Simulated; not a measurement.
# V_C-H in SiC (F-43m), charge +3

One charge state (+3) of a complex in SiC (F-43m), run in a cell of 54 host atoms with 1 C taken out and 1 H put in.

Program: an electronic-structure code. Level of theory: plane-wave PAW DFT, r2SCAN; relaxation and single points of a defect supercell at fixed charge in a uniform background. Results are calculated unless marked as measured.

## (1) The starting structure

The cell holds 54 atoms: 27 Si, 26 C and 1 H. Cell: a = 9.242 Å, b = 9.242 Å, c = 9.242 Å, α = 60.0°, β = 60.0°, γ = 60.0°. It derives from SiC (space group F-43m). Nearest the centre at fractional (0.417, 0.417, 0.417): H54 at 0.19 Å, Si28 at 1.89 Å, Si32 at 1.89 Å, Si44 at 1.89 Å, Si27 at 1.89 Å, C45 at 3.08 Å, C33 at 3.08 Å, C16 at 3.08 Å. The cell carries charge +3.

Coordinates:

```xyz
54
Lattice="0.0000 6.5349 6.5349 6.5349 0.0000 6.5349 6.5349 6.5349 0.0000" Properties=species:S:1:pos:R:3 pbc="T T T"
Si    0.0000    0.0000    0.0000
C     1.0891    1.0891    1.0891
Si    2.1783    2.1783    0.0000
C     3.2674    3.2674    1.0891
Si    4.3566    4.3566    0.0000
C     5.4457    5.4457    1.0891
Si    2.1783    0.0000    2.1783
C     3.2674    1.0891    3.2674
Si    4.3566    2.1783    2.1783
C     5.4457    3.2674    3.2674
Si    6.5349    4.3566    2.1783
C     7.6240    5.4457    3.2674
Si    4.3566    0.0000    4.3566
C     5.4457    1.0891    5.4457
Si    6.5349    2.1783    4.3566
C     7.6240    3.2674    5.4457
Si    8.7132    4.3566    4.3566
C     9.8023    5.4457    5.4457
Si    0.0000    2.1783    2.1783
C     1.0891    3.2674    3.2674
Si    2.1783    4.3566    2.1783
C     3.2674    5.4457    3.2674
Si    4.3566    6.5349    2.1783
C     5.4457    7.6240    3.2674
Si    2.1783    2.1783    4.3566
C     3.2674    3.2674    5.4457
Si    4.3566    4.3566    4.3566
Si    6.5349    6.5349    4.3566
C     7.6240    7.6240    5.4457
Si    4.3566    2.1783    6.5349
C     5.4457    3.2674    7.6240
Si    6.5349    4.3566    6.5349
C     7.6240    5.4457    7.6240
Si    8.7132    6.5349    6.5349
C     9.8023    7.6240    7.6240
Si    0.0000    4.3566    4.3566
C     1.0891    5.4457    5.4457
Si    2.1783    6.5349    4.3566
C     3.2674    7.6240    5.4457
Si    4.3566    8.7132    4.3566
C     5.4457    9.8023    5.4457
Si    2.1783    4.3566    6.5349
C     3.2674    5.4457    7.6240
Si    4.3566    6.5349    6.5349
C     5.4457    7.6240    7.6240
Si    6.5349    8.7132    6.5349
C     7.6240    9.8023    7.6240
Si    4.3566    4.3566    8.7132
C     5.4457    5.4457    9.8023
Si    6.5349    6.5349    8.7132
C     7.6240    7.6240    9.8023
Si    8.7132    8.7132    8.7132
C     9.8023    9.8023    9.8023
H     5.5542    5.5542    5.3373
```

Screening for the image-charge correction: ε∞ = 7.06, ε0 = 10.43, computed on the host (DFPT, PBEsol, on the r2SCAN cell), and a cell off the functional's own equilibrium shifts the ionic part.

The cell's shortest repeat is 9.2 Å.

Spin is on, and the cell's moment is fixed at 2 μB.

## (2) Geometry, r2SCAN

Each atom starts 0.05 Å or so off its site in a random direction: a symmetric start keeps its symmetry, and would miss off-centre moves and Jahn–Teller distortions. Forces are taken on a 2×2×2 shifted mesh. The cell holds 3 electrons fewer than the neutral one, with a uniform background that keeps it neutral on the whole. The moment is locked at 2 μB to get this spin state; other moments, where tried, are runs of their own.

qp3_M2.relax/input.yaml

```yaml
crystal:
  lattice:
    - [0.0, 2.17829624, 2.17829624]
    - [2.17829624, 0.0, 2.17829624]
    - [2.17829624, 2.17829624, 0.0]
  atoms:
    - { symbol: Si, position: [0.0, 0.0, 0.0] }
    - { symbol: C, position: [0.25, 0.25, 0.25] }
  supercell: [3, 3, 3]
  defects:
    - { vacancy: 27 }
    - { interstitial: { symbol: H, position: [0.408371, 0.408371, 0.441553] } }
total_charge: 3
basis:
  ecutwfc: 500
  xc_grid: 2
hamiltonian:
  xc: r2scan
  pseudopotentials: { kind: paw, paw: { folder: soft_1 } }
kpoints:
  mp_grid: { grid: [2, 2, 2], shift: [0.5, 0.5, 0.5] }
magnetization:
  spin_polarized: true
  initial_magnetization: 2
  spin_locking: { lock_magnetization: hard }
scf:
  occupations: { method: fixed }
  max_iter: 100
output:
  forces: true
  charged_corrections:
    epsilon: 7.06
    static_epsilon: 10.43
    defect_position: [0.416667, 0.416667, 0.416667]
relax:
  f_tol: 0.02
  max_steps: 80
  random_displacement: { amplitude: 0.05, seed: 642 }
checkpoint:
  write: "../qp3_M2.relax.run"
  compress: false
  write_wavefunctions: true
  write_every: 100000
```

On the command line:

```
> dft run input.yaml --threads 4 --pin off --max-ram 7536MiB --backend cpu --events-out ev --progress --plain --runs-dir out
```

Numbers of over 12 decimals in the logs are rounded to 6 here.

What it wrote:

```text
[... repeated set-up lines and file paths are left out, and long positions are rounded to six places ...]
Warning: This run holds its total moment fixed (magnetization.spin_locking.lock_magnetization: hard) and mixes its density by anderson or broyden (scf.mixing.algorithm, typed or taken by auto). [...]
Engine: dft, aarch64-unknown-linux-gnu
Pseudopotentials: kind: paw
Pseudopotential: Si, paw, valence charge 4, recommended cutoff 500 eV (meta_gga), soft_1/Si.paw
Pseudopotential: C, paw, valence charge 4, recommended cutoff 500 eV (meta_gga), soft_1/C.paw
Pseudopotential: H, paw, valence charge 1, recommended cutoff 500 eV (meta_gga), soft_1/H.paw
Functional definition: r2SCAN
  parameter k0 = 0.174
  parameter k1 = 0.065
  parameter a1 = 4.9479
  exchange = r2scan_x(k0 = k0, k1 = k1, a1 = a1)
  correlation = r2scan_c
Crystal: 54 atoms, lattice volume = 558.142 Å³
Basis set: ecut = 500 eV, 14163 PW (Γ), exchange–correlation on 144×144×144 points (8 copies of the dense FFT grid, shifted against one another)
Bands: 160, of which v1, the nominal top of the filled ones, is band 105 counted from 1 (104 counted from 0)
Symmetry: 1 space group operations
k-points: 4 of 8 (time reversal used)
Non-local potential: Si, projectors of the file, l = 0: 2, l = 1: 2, l = 2: 1
Non-local potential: C, projectors of the file, l = 0: 2, l = 1: 2, l = 2: 1
Non-local potential: H, projectors of the file, l = 0: 2, l = 1: 1
PAW form: soft (Blöchl's): semilocal exchange-correlation on the pseudo side does not see the compensation charge
PAW frozen core: Si, regenerated for the run's functional (the file was generated under x = pbe(κ = 0.804, μ = 0.219515), c = pbe(β = 0.066725))
PAW frozen core: C, regenerated for the run's functional (the file was generated under x = pbe(κ = 0.804, μ = 0.219515), c = pbe(β = 0.066725))
PAW one-centre angular grid: Si, 302 points (default); XC on 160 Gauss nodes
PAW one-centre angular grid: C, 302 points (default); XC on 219 of its mesh's 2255 points in the sphere
PAW one-centre angular grid: H, 302 points (default); XC on 160 Gauss nodes
Initial density: superposition of atomic densities (chi_scale 0.1, normalization cell)
Starting moments: Σ|m| = 2 μB on 54 of 54 sites
Initial wavefunctions: pseudopotential atomic-orbital guess
Functional: x = r2scan, c = r2scan; τ floored in thin density (d = 2e-4 eV/Å³)
SCF iter   1: F=—  HF=-23894.809539 eV  |F-HF|=—  |Δ(HF+E_count)|=         —  Δρ=7.46e-2 (↑7.46e-2 ↓7.41e-2)  dr2=1.64e2  dr2_τ=3.71e0  dr2_m=3.19e-2  M=2.000 μB ∫|m|=2.000 μB  β_m=1.20  ethr=3.10e-3  ⟨swp⟩=4.4  Hψ=4464  notcnv=0  defer=415
preconditioner: auto → Resta (q_TF=auto, 2.318 Å⁻¹)  ε∞=3.8  [insulator: Δε(μ)=0.053 eV  Ē_g=13.626 eV  n_scr=112 (ndim 8)  ℏωp=22.8 eV  f_vac=0.000  ε∞_Penn≈3.8]
spin=Collinear: Resta preconditioning applied to the charge; magnetization (m = ρ↑ − ρ↓) channel mixes plain (no charge-response kernel on spin).
SCF iter   2: F=—  HF=-23862.056339 eV  |F-HF|=—  |Δ(HF+E_count)|=    3.28e1  Δρ=4.26e-2 (↑4.26e-2 ↓4.24e-2)  dr2=5.16e1  dr2_τ=2.18e-1  dr2_m=2.24e-3  M=2.000 μB ∫|m|=2.089 μB  β_m=1.20  ethr=3.10e-3  ⟨swp⟩=3.0  Hψ=2244  notcnv=0  defer=419  κ⁻¹=1.0e0(r=1)
SCF iter   3: F=—  HF=-23852.058129 eV  |F-HF|=—  |Δ(HF+E_count)|=    1.00e1  Δρ=1.58e-2 (↑1.57e-2 ↓1.58e-2)  dr2=3.87e0  dr2_τ=1.81e-2  dr2_m=1.02e-3  M=2.000 μB ∫|m|=2.228 μB  β_m=1.20  ethr=3.10e-3  ⟨swp⟩=3.2  Hψ=2240  notcnv=0  defer=417  κ⁻¹=5.5e-2(r=2)
SCF iter   4: F=—  HF=-23852.423663 eV  |F-HF|=—  |Δ(HF+E_count)|=   3.66e-1  Δρ=1.08e-2 (↑1.08e-2 ↓1.07e-2)  dr2=1.57e0  dr2_τ=7.68e-3  dr2_m=2.99e-4  M=2.000 μB ∫|m|=2.200 μB  β_m=1.20  ethr=1.85e-3  ⟨swp⟩=2.2  Hψ=1283  notcnv=0  defer=420  κ⁻¹=3.5e-3(r=3)
SCF iter   5: F=—  HF=-23852.677738 eV  |F-HF|=—  |Δ(HF+E_count)|=   2.54e-1  Δρ=1.41e-3 (↑1.33e-3 ↓1.41e-3)  dr2=5.75e-2  dr2_τ=3.28e-4  dr2_m=7.56e-4  M=2.000 μB ∫|m|=2.150 μB  β_m=1.20  ethr=7.48e-4  ⟨swp⟩=2.6  Hψ=1447  notcnv=0  defer=424  κ⁻¹=9.0e-5(r=4)
SCF iter   6: F=—  HF=-23852.679619 eV  |F-HF|=—  |Δ(HF+E_count)|=   1.88e-3  Δρ=9.86e-4 (↑9.31e-4 ↓9.86e-4)  dr2=1.74e-2  dr2_τ=1.05e-4  dr2_m=4.22e-5  M=2.000 μB ∫|m|=2.167 μB  β_m=1.20  ethr=2.74e-5  ⟨swp⟩=2.6  Hψ=1611  notcnv=0  defer=424  κ⁻¹=8.5e-5(r=5)
SCF iter   7: F=—  HF=-23852.682470 eV  |F-HF|=—  |Δ(HF+E_count)|=   2.85e-3  Δρ=4.26e-4 (↑4.26e-4 ↓3.82e-4)  dr2=2.12e-3  dr2_τ=1.83e-5  dr2_m=3.43e-5  M=2.000 μB ∫|m|=2.173 μB  β_m=1.20  ethr=8.27e-6  ⟨swp⟩=3.0  Hψ=1544  notcnv=0  defer=424  κ⁻¹=8.5e-6(r=6)
SCF iter   8: F=—  HF=-23852.682969 eV  |F-HF|=—  |Δ(HF+E_count)|=   4.99e-4  Δρ=2.05e-4 (↑1.85e-4 ↓2.05e-4)  dr2=5.73e-4  dr2_τ=3.31e-6  dr2_m=6.64e-6  M=2.000 μB ∫|m|=2.169 μB  β_m=1.20  ethr=1.01e-6  ⟨swp⟩=2.0  Hψ=1933  notcnv=0  defer=424  κ⁻¹=2.9e-6(r=7)
SCF iter   9: F=—  HF=-23852.683199 eV  |F-HF|=—  |Δ(HF+E_count)|=   2.30e-4  Δρ=7.49e-5 (↑7.45e-5 ↓7.49e-5)  dr2=1.14e-4  dr2_τ=4.29e-7  dr2_m=1.21e-6  M=2.000 μB ∫|m|=2.168 μB  β_m=1.20  ethr=2.73e-7  ⟨swp⟩=2.5  Hψ=1628  notcnv=0  defer=424  κ⁻¹=6.6e-7(r=8)
SCF iter  10: F=—  HF=-23852.683233 eV  |F-HF|=—  |Δ(HF+E_count)|=   3.41e-5  Δρ=2.52e-5 (↑2.52e-5 ↓2.41e-5)  dr2=1.11e-5  dr2_τ=7.25e-8  dr2_m=4.56e-7  M=2.000 μB ∫|m|=2.168 μB  β_m=1.20  ethr=5.45e-8  ⟨swp⟩=2.1  Hψ=1636  notcnv=0  defer=424  κ⁻¹=3.4e-7(r=8)
SCF iter  11: F=—  HF=-23852.683237 eV  |F-HF|=—  |Δ(HF+E_count)|=   3.54e-6  Δρ=1.26e-5 (↑1.19e-5 ↓1.26e-5)  dr2=2.68e-6  dr2_τ=1.59e-8  dr2_m=4.84e-8  M=2.000 μB ∫|m|=2.168 μB  β_m=1.20  ethr=4.76e-9  ⟨swp⟩=3.9  Hψ=3372  notcnv=0  κ⁻¹=7.1e-7(r=8)
SCF iter  12: F=-23852.683237 eV  HF=-23852.683237 eV  |F-HF|=5.43e-8  |Δ(HF+E_count)|=   7.99e-8  Δρ=6.89e-6 (↑6.89e-6 ↓6.51e-6)  dr2=7.58e-7  dr2_τ=5.03e-9  dr2_m=9.93e-9  M=2.000 μB ∫|m|=2.168 μB  ethr=1.28e-9  ⟨swp⟩=3.1  Hψ=2895  notcnv=0
SCF 1 converged in 12 iterations: F = -23852.683237 eV  dr2 = 7.58e-7
  greatest PAW one-centre occupation: 0.670 electrons in one spin orbital (limit 2), on the C atom at site 42 (counted from 0), in its partial waves of l = 0
relax step   1: F+E_penalty+E_count = -23852.68323684 eV  Δ(F+E_penalty+E_count) = +0.000e0 eV  max|allowed force component| = 3.233e0 eV/Å  Δτ_max = 0.0000 Å  (12 SCF iters, dr2 threshold 1.00e-5 eV, accepted)
[... the SCF cycles and remarks between the steps are left out from here to the last step ...]
relax step   2: F+E_penalty+E_count = -23854.78053586 eV  Δ(F+E_penalty+E_count) = -2.097e0 eV  max|allowed force component| = 1.299e0 eV/Å  Δτ_max = 0.1906 Å  (9 SCF iters, dr2 threshold 1.00e-4 eV, accepted)
[...]
SCF iter   3: F=—  HF=-23855.534342 eV  |F-HF|=—  |Δ(HF+E_count)|=   7.08e-5  Δρ=8.71e-5 (↑8.71e-5 ↓8.13e-5)  dr2=1.15e-4  dr2_τ=3.10e-7  dr2_m=4.78e-7  M=2.000 μB ∫|m|=2.150 μB  β_m=1.20  ethr=2.85e-7  ⟨swp⟩=2.4  Hψ=1666  notcnv=0  defer=402  κ⁻¹=2.6e-1(r=2)
SCF iter   4: F=—  HF=-23855.534330 eV  |F-HF|=—  |Δ(HF+E_count)|=   1.25e-5  Δρ=2.59e-5 (↑2.59e-5 ↓2.55e-5)  dr2=1.06e-5  dr2_τ=4.93e-8  dr2_m=5.29e-7  M=2.000 μB ∫|m|=2.150 μB  β_m=1.20  ethr=5.49e-8  ⟨swp⟩=2.0  Hψ=1517  notcnv=0  defer=395  κ⁻¹=1.4e-2(r=3)
SCF iter   5: F=—  HF=-23855.534114 eV  |F-HF|=—  |Δ(HF+E_count)|=   2.16e-4  Δρ=1.22e-5 (↑1.22e-5 ↓1.21e-5)  dr2=2.67e-6  dr2_τ=9.17e-9  dr2_m=1.62e-8  M=2.000 μB ∫|m|=2.150 μB  β_m=1.20  ethr=5.06e-9  ⟨swp⟩=2.0  Hψ=1731  notcnv=0  defer=389  κ⁻¹=1.6e-3(r=4)
SCF iter   6: F=—  HF=-23855.534114 eV  |F-HF|=—  |Δ(HF+E_count)|=   2.14e-7  Δρ=6.02e-6 (↑6.02e-6 ↓5.70e-6)  dr2=5.40e-7  dr2_τ=2.87e-9  dr2_m=1.10e-8  M=2.000 μB ∫|m|=2.150 μB  β_m=1.20  ethr=1.27e-9  ⟨swp⟩=2.0  Hψ=1505  notcnv=0  defer=389  κ⁻¹=6.8e-4(r=5)
SCF iter   7: F=—  HF=-23855.534114 eV  |F-HF|=—  |Δ(HF+E_count)|=   1.95e-7  Δρ=2.50e-6 (↑2.37e-6 ↓2.50e-6)  dr2=9.31e-8  dr2_τ=6.53e-10  dr2_m=3.78e-9  M=2.000 μB ∫|m|=2.150 μB  β_m=1.20  ethr=4.76e-11  ⟨swp⟩=2.9  Hψ=3851  notcnv=0  κ⁻¹=1.7e-4(r=6)
SCF iter   8: F=—  HF=-23855.534114 eV  |F-HF|=—  |Δ(HF+E_count)|=   5.89e-8  Δρ=1.38e-6 (↑1.38e-6 ↓1.21e-6)  dr2=3.28e-8  dr2_τ=1.95e-10  dr2_m=4.88e-10  M=2.000 μB ∫|m|=2.150 μB  β_m=1.20  ethr=4.43e-11  ⟨swp⟩=4.0  Hψ=3606  notcnv=0  κ⁻¹=3.1e-5(r=7)
SCF iter   9: F=-23855.534114 eV  HF=-23855.534114 eV  |F-HF|=4.18e-9  |Δ(HF+E_count)|=   1.10e-8  Δρ=6.49e-7 (↑5.95e-7 ↓6.49e-7)  dr2=6.75e-9  dr2_τ=4.83e-11  dr2_m=1.59e-10  M=2.000 μB ∫|m|=2.150 μB  ethr=1.56e-11  ⟨swp⟩=3.6  Hψ=2843  notcnv=0
SCF 12 converged in 9 iterations: F = -23855.534114 eV  dr2 = 6.75e-9
relax step  12: F+E_penalty+E_count = -23855.53411426 eV  Δ(F+E_penalty+E_count) = -5.259e-4 eV  max|allowed force component| = 1.032e-2 eV/Å  Δτ_max = 0.0193 Å  (9 SCF iters, accepted)
NSCF: frozen V_eff on 4 k-points
the band table was solved once a step of the walk had ended and its energy, with any forces and stress, was formed, with the checks that follow a solve (7700 applications of the Hamiltonian). They found nothing against the state; [...]
iter 1 solved again at ethr=3.20e-12 eV; its pass at ethr=3.10e-3 eV (dr2=6.73e-9 eV) is discarded
SCF iter   1: F=—  HF=-23855.534114 eV  |F-HF|=—  |Δ(HF+E_count)|=         —  Δρ=6.48e-7 (↑5.95e-7 ↓6.48e-7)  dr2=6.72e-9  dr2_τ=4.83e-11  dr2_m=1.57e-10  M=2.000 μB ∫|m|=2.150 μB  β_m=1.20  ethr=3.20e-12  ⟨swp⟩=2.0  Hψ=4364  notcnv=0
SCF iter   2: F=-23855.534114 eV  HF=-23855.534114 eV  |F-HF|=3.07e-9  |Δ(HF+E_count)|=   3.23e-9  Δρ=4.60e-7 (↑4.37e-7 ↓4.60e-7)  dr2=3.02e-9  dr2_τ=2.18e-11  dr2_m=4.15e-11  M=2.000 μB ∫|m|=2.150 μB  ethr=3.20e-12  ⟨swp⟩=2.6  Hψ=2157  notcnv=0
SCF 13 converged in 2 iterations: F = -23855.534114 eV  dr2 = 3.02e-9
NSCF: frozen V_eff on 4 k-points
the band table was solved once a step of the walk had ended and its energy, with any forces and stress, was formed, with the checks that follow a solve (4793 applications of the Hamiltonian). They found nothing against the state; [...]
SCF converged after 2 iterations
Stability not checked: this state was not tested for a lower state beside it, because the mixer in use, unlike msr1, does not test its closes by its own steps (another_mixer; see scf.mixing.algorithm and scf.lower_state_search)
Magnetization: 2.0000 μB (106.0000 up, 104.0000 down)
Absolute magnetization: 2.1548 μB (∫|ρ↑−ρ↓|, with the PAW one-centre terms)
Spin contamination: 0.0107 ħ² per cell (⟨S²⟩ above its minimum at these occupations)
Per-site moments (μB) at R_I (Å): [(0.00190867, 0.776667), (0.027803, 0.775861), (0.00560571, 0.774503), [... 51 left out ...]
Free energy (F): -23855.534114 eV
Harris-Foulkes:  -23855.534114 eV  (|F-HF|=3.07e-9)
Internal energy: -23855.534114 eV  (E = F + TS)
E sigma→0 (E₀):  -23855.534114 eV
Fermi energy:    9.696769 (↑ 10.349851, ↓ 9.043687) eV
--- Per-component energies (eV) ---
  E_band       = 630.972416
  E_kinetic    = 3479.822796
  E_local      = -2641.247731  (includes V_loc(G=0)·N_el)
  E_nonlocal   = 1158.492095
  E_hartree    = 907.002484
  E_xc         = -2665.905037
  E_vxc        = -3080.014392  (∫ρ·V_xc dr)
  E_paw        = -16633.810529  (= ΣΔE_a)
  E_vpaw       = -243.039734  (= ΣTr[D̂ρ^β])
  E_aug_tail   = 0.000326  (compensation charges beyond the density's cutoff)
  E_vtau       = 142.954122  (kinetic-family band-sum trace: ∫τ·v_τ [+ j·A + Jᵃ·Aᵃ] dr)
  E_ewald      = -7457.180703
  E_core_change = -2.707815  (= ΣΔE_core)
  E_smearing   = -0.000000  (= −TS)
  E_closure    = -0.000000  (closes the sum)
  E_deformation_potential = 53.743471  (in the stress; not in F)
  Σ components = -23855.534114   (vs F -23855.534114, Δ=0.00e0)
--- Forces (eV/Å), atoms counted from 1 ---
  atom   1  Si     0.00107663     0.00022776     0.00224354
  atom   2  C      0.00033127     0.00059198    -0.00092498
  [... 9 atoms left out ...]
  atom  12  C      0.00029062    -0.00291369     0.00257077
  [... 3 atoms left out ...]
  atom  16  C      0.00671508    -0.00411731     0.00249387
  [... 10 atoms left out ...]
  atom  27  Si    -0.00616842    -0.00365162    -0.00103838
  atom  28  Si    -0.00092322     0.00678171    -0.00124128
  atom  29  C     -0.00244765    -0.00551334     0.00057342
  [... 2 atoms left out ...]
  atom  32  Si     0.00599238     0.00068819    -0.00401662
  atom  33  C      0.00235033     0.00108883     0.00001202
  [... 10 atoms left out ...]
  atom  44  Si    -0.00223544    -0.00324588    -0.00294427
  atom  45  C     -0.00219787     0.00305419     0.00206516
  [... 8 atoms left out ...]
  atom  54  H      0.00576633    -0.00286736     0.00645462
  max |Σ_I F_I| component: 9.02e-3 eV/Å
--- Charged-cell corrections in eV (Makov–Payne, q = +3.000 e, ε = 10.430) ---
  F (periodic)     = -23855.534114  (uncorrected; the corrections below are reported, never added to it)
  E_corr1          = +2.179406  (monopole, q²α_M/2εL)
  F Makov-Payne    = -23853.354709  (F + E_corr1; no measured alignment; for a localised charge, not one spread in a band: unchecked)
  no potential alignment in this run, which stands beside a crystal: run the host's input off dft write-host-input, and read the two finished runs by dft place-levels (neither reads a slab, a wire or a sheet, whose cell leaves a vacuum)
--- Band table (eV; the first three rows and the last of 8) ---
  k-point 0 ↑: bands = ["-6.7860", "-5.7156", "-5.0939", "-5.0865", [... 152 left out ...] "17.7794", "17.8771", "17.9059", "18.1069"]
  k-point 1 ↑: bands = ["-6.4234", "-6.0642", "-5.6936", "-5.4083", [... 152 left out ...] "17.8337", "17.8637", "17.9333", "18.0346"]
  [... further k-points left out ...]
--- Relaxed structure (12 steps of the walk, 11 accepted, 0 SCFs on fresh bases) ---
  F+E_penalty+E_count = -23855.53411426 eV   max|allowed force component| = 1.032e-2 eV/Å
  atoms:
    - { symbol: Si, position: [0.001976, -0.002174, -0.000662] }
    - { symbol: C, position: [0.084589, 0.081298, 0.082771] }
    [... 9 atoms left out ...]
    - { symbol: C, position: [0.080916, 0.417195, 0.750026] }
    [... 3 atoms left out ...]
    - { symbol: C, position: [0.081084, 0.748334, 0.418698] }
    [... 10 atoms left out ...]
    - { symbol: Si, position: [0.332516, 0.319538, 0.320926] }
    - { symbol: Si, position: [0.323533, 0.332359, 0.687255] }
    - { symbol: C, position: [0.418121, 0.417261, 0.750036] }
    [... 2 atoms left out ...]
    - { symbol: Si, position: [0.323655, 0.685882, 0.333559] }
    - { symbol: C, position: [0.418163, 0.748343, 0.418778] }
    [... 10 atoms left out ...]
    - { symbol: Si, position: [0.693470, 0.319653, 0.321011] }
    - { symbol: C, position: [0.747937, 0.414696, 0.416207] }
    [... 8 atoms left out ...]
    - { symbol: H, position: [0.367517, 0.464417, 0.466997] }
```

Run time: 11 min. Hardware: 4 threads of Arm Neoverse V1, shared host; peak memory 3.2 GiB.

The steps of the relaxation:

```csv
step,energy less that of the first step (eV),largest force component (eV/Å)
1,0.0000,3.2327
2,-2.0973,1.2992
3,-2.7201,0.4734
4,-2.7662,0.3375
5,-2.7954,0.1990
6,-2.8160,0.0973
7,-2.8187,0.2355
8,-2.8308,0.1149
9,-2.8475,0.1004
10,-2.8473,0.0954
11,-2.8504,0.0354
12,-2.8509,0.0103
```

Relaxation step 10 was tried and not accepted.

The atoms that moved most (Å, from the sites as typed, ahead of the random displacement, the mean shift of all atoms taken out):

```csv
atom,dx,dy,dz,length
H54,0.537,-0.104,0.102,0.557
Si27,-0.167,-0.090,-0.093,0.211
Si44,-0.165,0.091,0.088,0.209
Si28,0.133,0.067,-0.068,0.164
Si32,0.132,-0.065,0.065,0.161
Si38,-0.041,0.010,-0.005,0.043
Si42,-0.042,-0.002,0.006,0.042
C39,-0.033,0.009,-0.024,0.041
```

The largest force component ends at 0.0103 eV/Å, within the tolerance of 0.02 eV/Å. The energy fell by 2.85 eV, counted from the randomly displaced start.

Neighbours of the ideal centre at the end:

```csv
atom,distance (Å)
H54,0.641
Si32,2.032
Si28,2.042
Si44,2.090
Si27,2.091
C31,3.036
C24,3.049
C45,3.050
C10,3.051
C33,3.082
C16,3.083
C29,3.090
C12,3.092
C26,3.108
C43,3.110
```

Neighbours of the added atoms: H54: Si28 1.73, Si32 1.74, Si44 2.53 Å.

(Continued in part 2 of 2.)

[Logs are printed without paths, hosts, clocks, repeated set-up lines and the standing remarks that a program may print on its own settings, such as how far it seeks lower states.]

[Hosts, paths, dates, database ids (printed as entryN), source tags and the programs' standing remarks are cut or masked in the printed files.]

[A defect's name tells the site on which it was built; relaxed atoms can leave that site.]

[For some hosts the program warned that the k-mesh of the response run may be too coarse for force constants and the static dielectric constant; such warnings are not shown here.]
